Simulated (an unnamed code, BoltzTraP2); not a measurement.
# NaI: band edges, effective masses and transport, part 2 of 3

Wanted: the gap, valleys, effective masses and constant-relaxation-time transport of NaI.

unnamed code; DFT LDA, scalar-relativistic, plane waves, PAW.

So far, gap on the ground-state mesh (eV): step 2 (a first look on a coarse mesh) 2.80; step 3 (relaxing cell and atoms, k-mesh 8×8×8, smearing width 0.02 eV) 2.49; step 4 (relaxing cell and atoms, k-mesh 10×10×10, smearing width 0.02 eV) 2.50. The relaxed cell has a = 4.301, c = 14.455 Å (conventional setting).

**5. Tighter thresholds**

The runs that follow take small differences, which need a base closer to rest than an ordinary relaxation gives.

Contents of input.yaml:

```yaml
crystal:
  lattice:
    - [-2.1506117062, 2.1506117062, 7.2274055274]
    - [2.1506117062, -2.1506117062, 7.2274055274]
    - [2.1506117062, 2.1506117062, -7.2274055274]
  atoms:
    - { symbol: Na, position: [0.25, 0.75, 0.5] }
    - { symbol: Na, position: [0.5, 0.5, 0.0] }
    - { symbol: I, position: [0.75, 0.25, 0.5] }
    - { symbol: I, position: [0.0, 0.0, 0.0] }
kpoints:
  mp_grid: { grid: [10, 10, 10] }
hamiltonian:
  xc: lda
scf:
  occupations: { method: fixed }
output:
  forces: true
  stress: true
  eigenvalues: true
relax:
  adjacent_minimum: "off"
  f_tol: 0.001
  max_steps: 60
  cell: { stress_tol: 0.01 }
```

On the command line:

```
$ dft run input.yaml --threads 2 --pin off --max-ram 5120MiB --backend cpu --events-out ev --progress --plain --runs-dir out
```

Numbers of over 12 decimals in the logs are rounded to 6 here.

The program printed:

```text
[...]
Crystal: 4 atoms, lattice volume = 133.711 Å³
Basis set: ecut = 420 eV, 2585 PW (Γ), FFT grids on a1+a3, a2+a3, a3
Bands: 32, of which v1, the nominal top of the filled ones, is band 26 counted from 1 (25 counted from 0)
Symmetry: 16 space group operations
[...]
k-points: 102 of 1000
[...]
cell:  # Å, volume = 133.7108 Å³
    - [-2.1506117062, 2.1506117062, 7.2274055274]
    - [2.1506117062, -2.1506117062, 7.2274055274]
    - [2.1506117062, 2.1506117062, -7.2274055274]
  atoms:
    - { symbol: Na, position: [0.250000, 0.750000, 0.500000] }
    - { symbol: Na, position: [0.500000, 0.500000, 0.0] }
    - { symbol: I, position: [0.750000, 0.250000, 0.500000] }
    - { symbol: I, position: [0.0, 0.0, 0.0] }
[key lines of the parts left out:]
SCF converged after 6 iterations
Free energy (F): -17649.441546 eV
Fermi energy:    3.558100 eV
P = ⅓ Tr σ = 0.0047 GPa (0.047 kbar)
```

Wall time 11 s (2 threads of Intel Xeon 6975P-C (Granite Rapids), shared host); peak memory 0.65 GiB.

Little changed from the start: no atom moved by 0.005 Å and no cell edge by 0.1 %.

This step gave:

- pressure: 0.004686 GPa

**6. Band mesh and path**

A mesh of 16×16×16 points at fixed density shows where the extrema lie and feeds the interpolation.

input.yaml, the sections that differ from step 5:

```yaml
kpoints:
  mp_grid: { grid: [10, 10, 10] }
  band_path:
    path:
      - [[0.0, 0.0, 0.0], [0.0, 0.0, 0.5], [0.25, 0.25, 0.25], [0.0, 0.5, 0.0], [0.0, 0.0, 0.0], [0.5, 0.5, -0.5], [0.272136, 0.727864, -0.272136]]
      - [[-0.272136, 0.272136, 0.272136], [0.0, 0.0, 0.0]]
      - [[0.0, 0.0, 0.5], [-0.044272, 0.044272, 0.5]]
      - [[0.5, 0.5, -0.044272], [0.5, 0.5, -0.5]]
    npoints: 8
scf:
  occupations: { method: gaussian, width: 0.01 }
  n_extra_bands: 10
output:
  eigenvalues: true
  boltztrap: { nscf_kmesh: [16, 16, 16] }
checkpoint:
  read: start.run
  write: ck
  compress: false
  write_wavefunctions: false
  write_every: 100000
# crystal, hamiltonian: as in step 5
# relax: removed
```

The program printed:

```text
[...]
Crystal: 4 atoms, lattice volume = 133.711 Å³
Basis set: ecut = 420 eV, 2585 PW (Γ), FFT grids on a1+a3, a2+a3, a3
Bands: 36, of which v1, the nominal top of the filled ones, is band 26 counted from 1 (25 counted from 0)
Symmetry: 16 space group operations
[...]
k-points: 102 of 1000
[...]
Stability of the state it starts from, as read at its close in the unpolarized treatment: not read negative (Ritz values of 1 − χ₀K, real part plus size of imaginary part, from 0.98 to 1.4, by its mixing steps under the symmetry group of the SCF that read it)
[...]
SCF iter   3: F=-17649.441546 eV  HF=-17649.441546 eV  |F-HF|=1.40e-9  |Δ(HF+E_count)|=   1.36e-9  Δρ=8.93e-7  dr2=1.67e-9  ethr=8.91e-12  ⟨swp⟩=1.1  Hψ=7767  notcnv=0
SCF 1 converged in 3 iterations: F = -17649.441546 eV  dr2 = 1.67e-9
[...]
NSCF: frozen V_eff on 76 k-points
[...]
SCF converged after 3 iterations
Free energy (F): -17649.441546 eV
[...]
Internal energy: -17649.441546 eV  (E = F + TS)
E sigma→0 (E₀):  -17649.441546 eV
Fermi energy:    4.807202 eV
[...]
--- Band table (eV; the first three rows and the last of 102) ---
  k-point 0: bands = [... 22 lower, 2.6774, 2.7449, 2.7449, 3.5320, 6.0563, 7.9661, 8.7301, 9.2430, ... 6 higher]
  k-point 1: bands = [... 22 lower, 2.4418, 2.4561, 2.5638, 3.5581, 6.6156, 8.4572, 8.9535, 9.6356, ... 6 higher]
  k-point 2: bands = [... 22 lower, 1.9875, 2.0019, 2.1946, 3.5422, 7.7287, 9.0085, 9.2028, 10.3298, ... 6 higher]
  k-point 101: bands = [... 22 lower, 2.4607, 2.4607, 2.9978, 2.9978, 7.2581, 7.2581, 9.2562, 9.2562, ... 6 higher]
```

It took 19 s on 2 threads; peak memory 0.95 GiB.

Electronic bands along the path, in eV, zero at the Fermi level of the run; v1 is the highest filled band, c1 the lowest empty one:

```tsv
point	v4	v3	v2	v1	c1	c2	c3	c4
Γ	-2.13	-2.06	-2.06	-1.27	1.25	3.16	3.92	4.44
halfway	-3.04	-3.02	-2.75	-1.31	3.35	3.99	4.08	5.14
X	-3.51	-3.51	-1.97	-1.97	2.28	2.28	4.51	4.51
halfway	-3.50	-3.50	-1.97	-1.97	2.30	2.30	4.30	4.30
P	-3.50	-3.50	-1.97	-1.97	2.33	2.33	4.14	4.14
halfway	-2.98	-2.92	-2.38	-1.71	3.02	3.26	3.67	5.31
N	-2.80	-2.07	-1.81	-1.80	2.91	3.57	4.18	5.56
halfway	-2.98	-2.12	-1.92	-1.43	2.48	3.79	4.08	5.31
Γ	-2.13	-2.06	-2.06	-1.27	1.25	3.16	3.92	4.44
halfway	-2.28	-1.90	-1.90	-1.86	1.76	2.87	4.25	4.43
M	-2.35	-2.35	-1.81	-1.81	2.45	2.45	4.45	4.45
halfway	-2.56	-2.26	-2.25	-1.78	2.94	2.99	4.77	5.07
S	-2.80	-2.09	-1.85	-1.78	2.62	3.91	4.30	5.11
jump to S0	-2.80	-2.09	-1.85	-1.78	2.62	3.91	4.30	5.11
halfway	-3.27	-2.07	-1.95	-1.33	2.53	3.85	4.07	5.31
Γ	-2.13	-2.06	-2.06	-1.27	1.25	3.16	3.92	4.44
jump to X	-3.51	-3.51	-1.97	-1.97	2.28	2.28	4.51	4.51
halfway	-3.50	-3.50	-1.97	-1.97	2.29	2.29	4.48	4.48
R	-3.47	-3.47	-1.98	-1.98	2.34	2.34	4.42	4.42
jump to G	-3.47	-3.47	-1.98	-1.98	2.34	2.34	4.42	4.42
halfway	-2.75	-2.75	-2.18	-2.18	3.31	3.31	4.93	4.93
M	-2.35	-2.35	-1.81	-1.81	2.45	2.45	4.45	4.45
```

The path shows an indirect gap of 2.49 eV (valence top between Γ and X, conduction bottom at Γ). The least direct gap is 2.52 eV.

**7. Locating the extrema**

An extremum need not lie on a mesh point. Small steps around each candidate give slope and curvature, and a Newton step moves towards the true extremum.

input.yaml, the sections that differ from step 6:

```yaml
kpoints:
  mp_grid: { grid: [10, 10, 10] }
output:
  eigenvalues: true
  eigenstates:
    kpoints:
      - [0.0, 0.0, 0.125]
      - [-0.01630208, 0.01630208, 0.14130208]
      - [0.01630208, -0.01630208, 0.14130208]
      - [0.054785224, 0.054785224, 0.070214776]
      - [0.0, 0.0, 0.148054623]
      - [-0.023054623, 0.023054623, 0.125]
      - [0.027211692, 0.050266315, 0.097788308]
      - [-0.050266315, -0.027211692, 0.175266315]
      - [0.050266315, 0.027211692, 0.097788308]
      - [-0.027211692, -0.050266315, 0.175266315]
      - [0.01630208, -0.01630208, 0.10869792]
      - [-0.01630208, 0.01630208, 0.10869792]
      - [-0.054785224, -0.054785224, 0.179785224]
      - [0.0, 0.0, 0.101945377]
      - [0.023054623, -0.023054623, 0.125]
      - [-0.027211692, -0.050266315, 0.152211692]
      - [0.050266315, 0.027211692, 0.074733685]
      - [-0.050266315, -0.027211692, 0.152211692]
      - [0.027211692, 0.050266315, 0.074733685]
# crystal, hamiltonian, scf, checkpoint: as in step 6
```

The program printed:

```text
[...]
Crystal: 4 atoms, lattice volume = 133.711 Å³
Basis set: ecut = 420 eV, 2585 PW (Γ), FFT grids on a1+a3, a2+a3, a3
Bands: 36, of which v1, the nominal top of the filled ones, is band 26 counted from 1 (25 counted from 0)
Symmetry: 16 space group operations
[...]
k-points: 102 of 1000
[...]
SCF iter   3: F=-17649.441546 eV  HF=-17649.441546 eV  |F-HF|=1.40e-9  |Δ(HF+E_count)|=   1.36e-9  Δρ=8.93e-7  dr2=1.67e-9  ethr=8.91e-12  ⟨swp⟩=1.1  Hψ=7767  notcnv=0
SCF 1 converged in 3 iterations: F = -17649.441546 eV  dr2 = 1.67e-9
[...]
SCF converged after 3 iterations
Free energy (F): -17649.441546 eV
[...]
Internal energy: -17649.441546 eV  (E = F + TS)
E sigma→0 (E₀):  -17649.441546 eV
Fermi energy:    4.807202 eV
[...]
--- Band table (eV; the first three rows and the last of 102) ---
  k-point 0: bands = [... 22 lower, 2.6774, 2.7449, 2.7449, 3.5320, 6.0563, 7.9661, 8.7301, 9.2430, ... 6 higher]
  k-point 1: bands = [... 22 lower, 2.4418, 2.4561, 2.5638, 3.5581, 6.6156, 8.4572, 8.9535, 9.6356, ... 6 higher]
  k-point 2: bands = [... 22 lower, 1.9875, 2.0019, 2.1946, 3.5422, 7.7287, 9.0085, 9.2028, 10.3298, ... 6 higher]
  k-point 101: bands = [... 22 lower, 2.4607, 2.4607, 2.9978, 2.9978, 7.2581, 7.2581, 9.2562, 9.2562, ... 6 higher]
```

Elapsed: 6.1 s, on 2 threads; peak memory 0.64 GiB; 12 s of CPU time.

**8. Search between mesh points**

input.yaml, the sections that differ from step 7:

```yaml
output:
  eigenvalues: true
  eigenstates:
    kpoints:
      - [0.0, 0.0, 0.135078241]
      - [-0.005434027, 0.005434027, 0.140512268]
      - [0.005434027, -0.005434027, 0.140512268]
      - [0.018261741, 0.018261741, 0.1168165]
      - [0.0, 0.0, 0.142763115]
      - [-0.007684874, 0.007684874, 0.135078241]
      - [0.009070564, 0.016755438, 0.126007677]
      - [-0.016755438, -0.009070564, 0.151833679]
      - [0.016755438, 0.009070564, 0.126007677]
      - [-0.009070564, -0.016755438, 0.151833679]
      - [0.005434027, -0.005434027, 0.129644214]
      - [-0.005434027, 0.005434027, 0.129644214]
      - [-0.018261741, -0.018261741, 0.153339982]
      - [0.0, 0.0, 0.127393367]
      - [0.007684874, -0.007684874, 0.135078241]
      - [-0.009070564, -0.016755438, 0.144148805]
      - [0.016755438, 0.009070564, 0.118322803]
      - [-0.016755438, -0.009070564, 0.144148805]
      - [0.009070564, 0.016755438, 0.118322803]
# crystal, kpoints, hamiltonian, scf, checkpoint: as in step 7
```

The program printed:

```text
[...]
Crystal: 4 atoms, lattice volume = 133.711 Å³
Basis set: ecut = 420 eV, 2585 PW (Γ), FFT grids on a1+a3, a2+a3, a3
Bands: 36, of which v1, the nominal top of the filled ones, is band 26 counted from 1 (25 counted from 0)
Symmetry: 16 space group operations
[...]
k-points: 102 of 1000
[...]
--- Band table (eV; the first three rows and the last of 102) ---
  k-point 0: bands = [... 22 lower, 2.6774, 2.7449, 2.7449, 3.5320, 6.0563, 7.9661, 8.7301, 9.2430, ... 6 higher]
  k-point 1: bands = [... 22 lower, 2.4418, 2.4561, 2.5638, 3.5581, 6.6156, 8.4572, 8.9535, 9.6356, ... 6 higher]
  k-point 2: bands = [... 22 lower, 1.9875, 2.0019, 2.1946, 3.5422, 7.7287, 9.0085, 9.2028, 10.3298, ... 6 higher]
  k-point 101: bands = [... 22 lower, 2.4607, 2.4607, 2.9978, 2.9978, 7.2581, 7.2581, 9.2562, 9.2562, ... 6 higher]
[key lines of the parts left out:]
SCF converged after 3 iterations
Free energy (F): -17649.441546 eV
Fermi energy:    4.807202 eV
```

Elapsed: 6 s, on 2 threads; peak memory 0.64 GiB; 12 s of CPU time.

**9. Curvature at the band edges**

Central differences along 13 directions give the curvature at each extremum. Two step lengths are used, which the caption names.

input.yaml, the sections that differ from step 8:

```yaml
output:
  eigenvalues: true
  eigenstates:
    kpoints:
      - [0.0, 0.0, 0.0]
      - [-0.002738244, 0.002738244, 0.002738244]
      - [0.002738244, -0.002738244, 0.002738244]
      - [0.009202219, 0.009202219, -0.009202219]
      - [0.0, 0.0, 0.003872462]
      - [-0.003872462, 0.003872462, 0.0]
      - [0.00457072, 0.008443182, -0.00457072]
      - [-0.008443182, -0.00457072, 0.008443182]
      [... 98 more points cut here ...]
# crystal, kpoints, hamiltonian, scf, checkpoint: as in step 8
```

The program printed:

```text
[...]
Crystal: 4 atoms, lattice volume = 133.711 Å³
Basis set: ecut = 420 eV, 2585 PW (Γ), FFT grids on a1+a3, a2+a3, a3
Bands: 36, of which v1, the nominal top of the filled ones, is band 26 counted from 1 (25 counted from 0)
Symmetry: 16 space group operations
[...]
k-points: 102 of 1000
[...]
SCF iter   3: F=-17649.441546 eV  HF=-17649.441546 eV  |F-HF|=1.40e-9  |Δ(HF+E_count)|=   1.36e-9  Δρ=8.93e-7  dr2=1.67e-9  ethr=8.91e-12  ⟨swp⟩=1.1  Hψ=7767  notcnv=0
SCF 1 converged in 3 iterations: F = -17649.441546 eV  dr2 = 1.67e-9
[...]
SCF converged after 3 iterations
Free energy (F): -17649.441546 eV
[...]
Internal energy: -17649.441546 eV  (E = F + TS)
E sigma→0 (E₀):  -17649.441546 eV
Fermi energy:    4.807202 eV
[...]
--- Band table (eV; the first three rows and the last of 102) ---
  k-point 0: bands = [... 22 lower, 2.6774, 2.7449, 2.7449, 3.5320, 6.0563, 7.9661, 8.7301, 9.2430, ... 6 higher]
  k-point 1: bands = [... 22 lower, 2.4418, 2.4561, 2.5638, 3.5581, 6.6156, 8.4572, 8.9535, 9.6356, ... 6 higher]
  k-point 2: bands = [... 22 lower, 1.9875, 2.0019, 2.1946, 3.5422, 7.7287, 9.0085, 9.2028, 10.3298, ... 6 higher]
  k-point 101: bands = [... 22 lower, 2.4607, 2.4607, 2.9978, 2.9978, 7.2581, 7.2581, 9.2562, 9.2562, ... 6 higher]
```

Elapsed: 9.3 s, on 2 threads; peak memory 0.64 GiB.

This step gave:

```
gap                             : 2.494 eV
least direct gap at the extrema : 2.524 eV
```

Principal masses from central differences at 0.008 and 0.03 1/Å; none where several bands meet, where no mass tensor could be fitted or where the gap at the point is too small for a parabola. Band extrema:

```tsv
band	point	k1	k2	k3	valleys in the zone	degeneracy	E - E_VBM (eV)	direct gap there (eV)	m1 (m_e)	m2 (m_e)	m3 (m_e)	DOS mass of one valley (m_e)	conductivity mass (m_e)	non-parabolicity (1/eV)
conduction	Γ	0	0	0	1	1	2.494	2.524	0.254	0.254	0.267	0.258	0.258	-
valence	Γ-X 0.27	0	0	0.1343	4	1	0	3.418	0.349	2.76	3.82	1.54	0.861	-
```

Cartesian directions of the cell. Directional masses, by row:

```tsv
band	point	branch from the edge	offset from the edge (eV)	m along 100 (m_e)	m along 010 (m_e)	m along 001 (m_e)	m along 110 (m_e)	m along 101 (m_e)	m along 011 (m_e)	m along 111 (m_e)
conduction	Γ	1	0	0.254	0.254	0.267	0.254	0.26	0.26	0.258
valence	Γ-X 0.27	1	0	3.21	3.21	0.349	3.82	0.631	0.631	0.886
```

The band alignment (eV, zero at the valence-band maximum):

```tsv
	energy (eV)
conduction Γ	2.49
valence Γ-X 0.27	0.00
```

The refined gap is 2.494 eV, 4 meV under the value on the ground-state mesh, which misses an extremum. Spin–orbit coupling is left out, and with these heavy atoms it can move the edges and change the masses.

(Part 2 of 3 ends here.)

[Launcher and loader lines and one remark on files are left out of these logs.]

[Logs are printed without paths, hosts, clocks, repeated set-up lines and the standing remarks that a program may print on its own settings, such as how far it seeks lower states.]

[Hosts, paths, dates, database ids (printed as entryN), source tags and the programs' standing remarks are cut or masked in the printed files.]
